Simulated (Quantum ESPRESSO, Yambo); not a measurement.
In doubt: a PseudoDojo file used here is known to give poor structures and forces, which bears on pressures, cells, forces and phonons.

A series of runs on Cu2O (Cuprite).

The database entry behind the starting cell differs from later determinations by our own check (0.1 to 0.3 % short, probably kX units), so it need not match the best structure at ambient conditions.

```xyz
6
Lattice="4.2600 0.0000 0.0000 0.0000 4.2600 0.0000 0.0000 0.0000 4.2600" Properties=species:S:1:pos:R:3 pbc="T T T"
Cu    1.0650    1.0650    1.0650
Cu    1.0650    3.1950    3.1950
Cu    3.1950    3.1950    1.0650
Cu    3.1950    1.0650    3.1950
O     0.0000    0.0000    0.0000
O     2.1300    2.1300    2.1300
```

The cell and positions come from the Crystallography Open Database and are kept as given unless a step says otherwise.

G0W0 on LDA (4×4×4 mesh, Godby-Needs plasmon pole) with the screening cutoff raised and the other setting held. Program: Yambo 5.3.0.

| run | 1000 × cutoff^(−3/2) (eV^(−3/2)) | G0W0 gap (eV) |
| --- | --- | --- |
| 125 bands, screening to 258.5 eV | 0.2406 | 1.389 |
| 125 bands, screening to 163.3 eV | 0.4792 | 1.361 |
| 125 bands, screening to 81.6 eV | 1.357 | 1.351 |
| 125 bands, screening to 54.4 eV | 2.492 | 1.327 |

**Question.** Fit the values against 1000 × cutoff^(−3/2) by a straight line and predict the withheld run, 125 bands, screening to 204.1 eV (1000 × cutoff^(−3/2) = 0.343). How good is the prediction?

Least squares: the means are x = 1.142 and y = 1.357 eV; Σ(x − x̄)(y − ȳ) = -0.07276 and Σ(x − x̄)² = 3.121, so the slope is -0.02331.

G0W0: 1.384 −0.0233 x eV, with an r.m.s. residual of 0.008 eV. It predicts 1.376 eV; the run gave 1.369 eV, a miss of −0.007 eV, 11 % of the range of the series. The form holds roughly.

With all rows in place the slope between neighbours lies between -0.1967 and -0.01136, so the series is no line and its intercept is not to be trusted; the two rows nearest to it give 1.436 eV.

Bands and cutoff are coupled, so one setting never gives the basis limit.

Limits: not at the basis limit; d shell near the gap, gap tends to lie low; coarse k mesh.

Measured cost of this study's runs, whether or not they are used above (LDA, Cu2O, 6 atoms, cutoff 76 Ry), on shared hosts:

| program | run | k-mesh | bands | hardware | wall time |
| --- | --- | --- | --- | --- | --- |
| Quantum ESPRESSO's pw.x | SCF | 6×6×6 | – | 8 MPI ranks of Arm Neoverse V2 | 16 s |
| Quantum ESPRESSO's pw.x | states at fixed density | 4×4×4 | 366 | 8 MPI ranks of Arm Neoverse V2 | 47 s |

Each time is that of one step. Some steps read the files of earlier runs, which need not all be listed here.

[Paths, hosts, dates, memory and timing lines, banners, echoed tables and standing remarks are left out of the program output.]

[Logs are printed without paths, hosts, clocks, repeated set-up lines and the standing remarks that a program may print on its own settings, such as how far it seeks lower states.]

[Runs of the session that timed out or met a known fault of the program may be left out.]

[Hosts, paths, dates, database ids (printed as entryN), source tags and the programs' standing remarks are cut or masked in the printed files.]

[This study's Quantum ESPRESSO runs used version 7.5.]
